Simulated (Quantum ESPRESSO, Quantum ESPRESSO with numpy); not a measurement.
# Band extrema and thermoelectric coefficients of Si (3C polytype, cell built by hand), part 6 of 6

Aim: where do the bands of Si (3C polytype, cell built by hand) have their extrema, how heavy are electrons and holes, and what Seebeck coefficient follows?

Quantum ESPRESSO 7.5; DFT PBEsol, scalar-relativistic, plane waves, GBRV ultrasoft pseudopotentials.

So far. Step 6 (Bands along a path): On this path the gap is indirect, 0.47 eV, with the valence top at Γ and the conduction bottom between Γ and X. The least direct gap is 2.52 eV. Step 9 (Curvature at the band edges): The refined gap is 0.466 eV, 11 meV under the value on the ground-state mesh, which misses an extremum. The valence top is threefold here, which spin–orbit coupling would split.

**10. Boltzmann transport at constant relaxation time**

Boltzmann transport with one relaxation time: doping only moves the chemical potential, and τ drops out of the Seebeck and Hall coefficients.

This step: DFT PBEsol, scalar-relativistic, plane waves, GBRV ultrasoft pseudopotentials (Quantum ESPRESSO with numpy post-processing).

This step gave:

| Item | Value |
| --- | --- |
| hole density-of-states mass at 300 K | 0.96 m_e, all valleys |
| electron density-of-states mass at 300 K | 1.07 m_e, all valleys; rough where light |
| gap used | 0.4655 eV |

Rigid bands, constant relaxation time; rows that the mesh does not resolve are left out; x, y and z agree. Transport, by row, the first 40 of 48 rows:

```
T (K)  doping (cm^-3, + holes)  mu - E_VBM (eV)  S x (uV/K)  sigma/tau x (1/(Ω m s))  kappa_e/tau x (W/(m K s))  S² sigma/tau x (W/(m K² s))  R_H, B along z (cm³/C)  Lorenz number (1e-8 V²/K²)  conductivity mass (m_e)  minority/majority carriers  mean S with tau ~ 1/DOS (uV/K)
  300                 -1.00e21           0.7295       -46.9                  8.15e19                    5.73e14                      1.79e11                -0.00382                        2.35                    0.346                    1.30e-14                           -30.9
  300                 -3.00e20            0.599       -80.6                  2.69e19                    1.90e14                      1.74e11                 -0.0156                        2.35                    0.315                    6.80e-12                           -36.1
  300                 -1.00e20           0.5258      -135.1                  9.63e18                    6.03e13                      1.76e11                 -0.0521                        2.09                    0.293                    3.50e-10                           -93.1
  300                 -3.00e19           0.4758      -224.2                  2.96e18                    1.68e13                      1.49e11                  -0.178                        1.89                    0.286                     8.00e-9                            -184
  300                 -1.00e19           0.4419        -315                  9.90e17                    5.42e12                      9.83e10                  -0.536                        1.82                    0.285                     8.90e-8                          -274.8
  300                 -3.00e18           0.4089      -417.5                  2.98e17                    1.61e12                      5.19e10                   -1.79                         1.8                    0.284                     1.10e-6                          -377.1
  300                 -1.00e18           0.3799      -511.8                  9.92e16                    5.34e11                      2.60e10                   -5.36                        1.79                    0.284                     9.80e-6                          -471.4
  300                 -1.00e17           0.3202      -708.1                  9.94e15                    6.47e10                       4.99e9                   -53.4                        2.17                    0.284                     9.90e-4                          -667.4
  300                  1.00e17           0.1412       722.5                  9.30e15                    6.99e10                       4.86e9                    61.9                        2.51                    0.303                     9.90e-4                           632.5
  300                  1.00e18           0.0814       526.6                  9.30e16                    5.78e11                      2.58e10                    6.21                        2.07                    0.303                     9.80e-6                           436.4
  300                  3.00e18           0.0523       432.8                  2.80e17                    1.73e12                      5.25e10                    2.06                        2.06                    0.302                     1.10e-6                           343.2
  300                  1.00e19           0.0189       331.8                  9.44e17                    5.73e12                      1.04e11                   0.611                        2.02                    0.299                     8.70e-8                           244.7
  300                  3.00e19          -0.0153       243.7                  2.89e18                    1.68e13                      1.72e11                   0.198                        1.94                    0.292                     7.70e-9                           166.2
  300                  1.00e20          -0.0622       152.9                  9.80e18                    5.43e13                      2.29e11                  0.0555                        1.85                    0.288                    3.80e-10                           109.6
  300                  3.00e20          -0.1303          76                  2.82e19                    1.73e14                      1.63e11                   0.017                        2.04                      0.3                    9.10e-12                            60.8
  300                  1.00e21          -0.2892        33.5                  7.91e19                    5.74e14                      8.90e10                 0.00461                        2.42                    0.356                    5.80e-15                            14.5
  600                 -1.00e21           0.7203       -88.2                  8.10e19                    1.09e15                      6.30e11                -0.00382                        2.24                    0.348                     7.40e-8                             -55
  600                 -3.00e20           0.5764      -149.7                  2.60e19                    3.41e14                      5.83e11                 -0.0148                        2.18                    0.325                     4.00e-6                           -91.6
  600                 -1.00e20            0.489      -223.9                  9.05e18                    1.14e14                      4.54e11                 -0.0478                         2.1                    0.311                     6.50e-5                          -163.3
  600                 -3.00e19           0.4148      -318.7                  2.77e18                    3.59e13                      2.81e11                  -0.163                        2.16                    0.306                     9.10e-4                          -258.7
  600                 -1.00e19           0.3548        -401                  9.41e17                    1.86e13                      1.51e11                  -0.477                         3.3                    0.302                      0.0086                          -341.9
  600                 -3.00e18           0.2954      -412.1                  3.29e17                    2.53e13                      5.59e10                   -1.17                        12.8                        -                       0.084                          -359.6
  600                 -1.00e18           0.2572      -240.7                  1.99e17                    3.78e13                      1.16e10                      -1                        31.6                        -                        0.36                          -207.9
  600                 -1.00e17           0.2338       -25.2                  1.77e17                    4.20e13                       1.13e8                 0.00347                        39.6                        -                         0.9                             -16
  600                  1.00e17           0.2283        30.3                  1.77e17                    4.20e13                       1.63e8                   0.291                        39.5                        -                         0.9                            33.2
  600                  1.00e18           0.2049         245                  2.00e17                    3.76e13                      1.20e10                    1.26                        31.3                        -                        0.36                           222.2
  600                  3.00e18           0.1667       414.7                  3.31e17                    2.47e13                      5.69e10                    1.31                        12.5                        -                       0.084                           367.3
  600                  1.00e19           0.1074       402.4                  9.48e17                    1.68e13                      1.54e11                   0.526                        2.95                      0.3                      0.0086                           347.4
  600                  3.00e19           0.0476       318.9                  2.80e18                    3.04e13                      2.85e11                   0.179                        1.81                    0.302                     9.10e-4                           266.7
  600                  1.00e20          -0.0262       219.5                  9.25e18                    9.58e13                      4.46e11                  0.0526                        1.73                    0.305                     6.60e-5                           177.4
  600                  3.00e20          -0.1147         134                  2.67e19                    3.04e14                      4.80e11                  0.0167                        1.89                    0.316                     4.00e-6                           102.5
  600                  1.00e21          -0.2806        68.1                  7.84e19                    1.07e15                      3.64e11                 0.00464                        2.27                    0.359                     4.80e-8                            36.6
  900                 -1.00e21           0.7035      -123.6                  8.04e19                    1.56e15                      1.23e12                -0.00377                        2.15                     0.35                     1.90e-5                             -81
  900                 -3.00e20            0.541      -199.8                  2.53e19                    4.89e14                      1.01e12                  -0.014                        2.14                    0.334                     5.20e-4                          -138.4
  900                 -1.00e20            0.433      -276.9                  8.76e18                    2.09e14                      6.71e11                 -0.0432                        2.66                    0.324                      0.0062                          -210.8
  900                 -3.00e19           0.3361      -314.5                  3.00e18                    2.07e14                      2.97e11                  -0.113                        7.67                        -                       0.068                          -249.6
  900                 -1.00e19           0.2739      -202.5                  1.73e18                    3.01e14                      7.10e10                  -0.107                        19.3                        -                        0.33                            -151
  900                 -3.00e18           0.2436       -73.8                  1.52e18                    3.35e14                       8.29e9                 -0.0276                        24.5                        -                         0.7                           -39.4
  900                 -1.00e18           0.2345       -28.4                  1.50e18                    3.39e14                       1.21e9                 0.00479                        25.1                        -                        0.89                            -0.7
  900                 -1.00e17           0.2303        -7.5                  1.50e18                    3.39e14                     83600000                  0.0198                        25.1                        -                        0.99                              17
```

Mean of the diagonal. Table of Seebeck coefficient by p-type doping:

```
p-type doping (cm^-3)  300 K (μV/K)  600 K (μV/K)  900 K (μV/K)
               1.0e17           722          30.3          -2.8
               1.0e18           527           245          18.1
               3.0e18           433           415          63.4
               1.0e19           332           402           191
               3.0e19           244           319           300
               1.0e20           153           220           259
               3.0e20            76           134           177
               1.0e21          33.5          68.1          99.8
```

The density of states by energy, zero at the valence-band maximum; read off at these points:

```
energy (eV)  density of states (states/eV/cell)
      -1.50                                1.30
      -1.40                                1.22
      -1.32                                1.21
      -1.30                                1.06
      -1.24                                1.17
      -1.20                                1.09
      -1.10                               0.798
      -1.00                               0.649
      -0.90                               0.603
      -0.80                               0.479
      -0.70                               0.461
      -0.60                               0.393
      -0.50                               0.316
      -0.40                               0.275
      -0.30                               0.194
      -0.20                               0.173
      -0.10                               0.137
       0.00                               0.009
       0.10                                   0
       0.20                                   0
       0.30                                   0
       0.40                                   0
       0.50                                0.06
       0.60                               0.156
       0.70                               0.299
       0.80                               0.307
       0.90                               0.396
       1.00                                0.44
       1.10                               0.498
       1.20                               0.491
       1.30                               0.585
       1.40                               0.623
       1.50                               0.758
       1.60                               0.827
       1.70                               0.959
       1.80                               0.986
       1.84                                1.17
       1.90                                1.09
       1.94                                1.17
```

The hot, lightly doped rows show conduction by both carriers. Its onset is set by the gap, which a semilocal level does not get right.

Settings: bands on 18×18×18 points, 1247 star functions (5 a point), sums on 108×108×108; no shift of the gap.

The thermal density-of-states mass of electrons, 1.1 mₑ, agrees with 1.1 mₑ from the curvature and the valley count.

**11. Summary of results**

```
gap                                                      : 0.466 eV, indirect
valence-band maximum                                     : Γ
conduction-band minimum                                  : Γ–X at 0.84
electron masses (mₑ)                                     : 0.189, 0.189, 0.941
electron valleys                                         : 6
hole masses along [100], from the top branch down (mₑ)   : 0.26, 0.26, 0.166
hole masses along [111], from the top branch down (mₑ)   : 0.656, 0.656, 0.0936
Seebeck coefficient at 300 K, n-type 1e19 cm⁻³ (x, y, z) : -315, -315, -315 µV/K
Seebeck coefficient at 300 K, p-type 1e19 cm⁻³ (x, y, z) : 332, 332, 332 µV/K
```

Si (3C polytype, cell built by hand) has an indirect gap of 0.47 eV at this level, from Γ to Γ–X at 0.84, with conductivity masses of 0.26 mₑ (from the curvature) for electrons and 0.30 mₑ (thermal average) for holes. The conduction valley is strongly anisotropic: its heaviest mass is 5.0 times its lightest. The valence top is 3-fold degenerate, so holes have several branches whose masses depend on direction. At 1e20 cm⁻³ and 300 K the power factor over τ is larger for holes, by a factor of 1.3; equal relaxation times are assumed, which favours heavy bands. At low doping and high temperature, carriers excited across this gap cut the Seebeck coefficient and raise the Lorenz number. Between 1e17 and 1e18 cm⁻³ the Seebeck coefficient of holes falls by 196 µV/K, the (k/e) ln 10 = 198 µV/K a decade of a non-degenerate gas. Semilocal functionals usually give gaps that are too small, and light masses that are too light along with them. Without spin–orbit coupling the valence top is threefold; the coupling would split off one band and change the heavy-hole masses. The cell was built by hand with ideal stacking and relaxed free-standing, without a substrate.

Calculation against experiment:

| quantity | measured | PBEsol GBRV ultrasoft, Quantum ESPRESSO |
| --- | --- | --- |
| band gap (least gap) (eV) | 1.12 | 0.47 (-0.65 eV) |

Measured values from pmc:6179974 (2018).

How well it matches: The band gap is off by -0.65 eV: a clear miss. Local and semilocal functionals usually give gaps below the measured ones. An optical gap can lie under the band gap by the exciton's binding. Zero-point and thermal motion shift the measured gap.

Wall times in the study that this comes from, which may hold more runs than are used here (Quantum ESPRESSO's pw.x, PBEsol, Si, 2 atoms, cutoff 40 Ry), all on 4 MPI ranks of Intel Xeon at 2.70GHz, shared host:

| run | k-mesh | dense mesh | runs | wall time |
| --- | --- | --- | --- | --- |
| SCF | 6×6×6 | – | 1 | 3.6 s |
| cell relaxation | 10×10×10 | – | 1 | 11 s |
| SCF | 10×10×10 | – | 1 | 3.9 s |
| states at fixed density | 18×18×18 | 18×18×18 | 1 | 9.3 s |
| bands at fixed density | – | – | 4 | 2.6 to 8.2 s each |

Each time is that of one step. Some steps read the files of earlier runs, which need not all be listed here.

[Launcher and loader lines and one remark on files are left out of these logs.]

[Logs are printed without paths, hosts, clocks, repeated set-up lines and the standing remarks that a program may print on its own settings, such as how far it seeks lower states.]

[Hosts, paths, dates, database ids (printed as entryN), source tags and the programs' standing remarks are cut or masked in the printed files.]
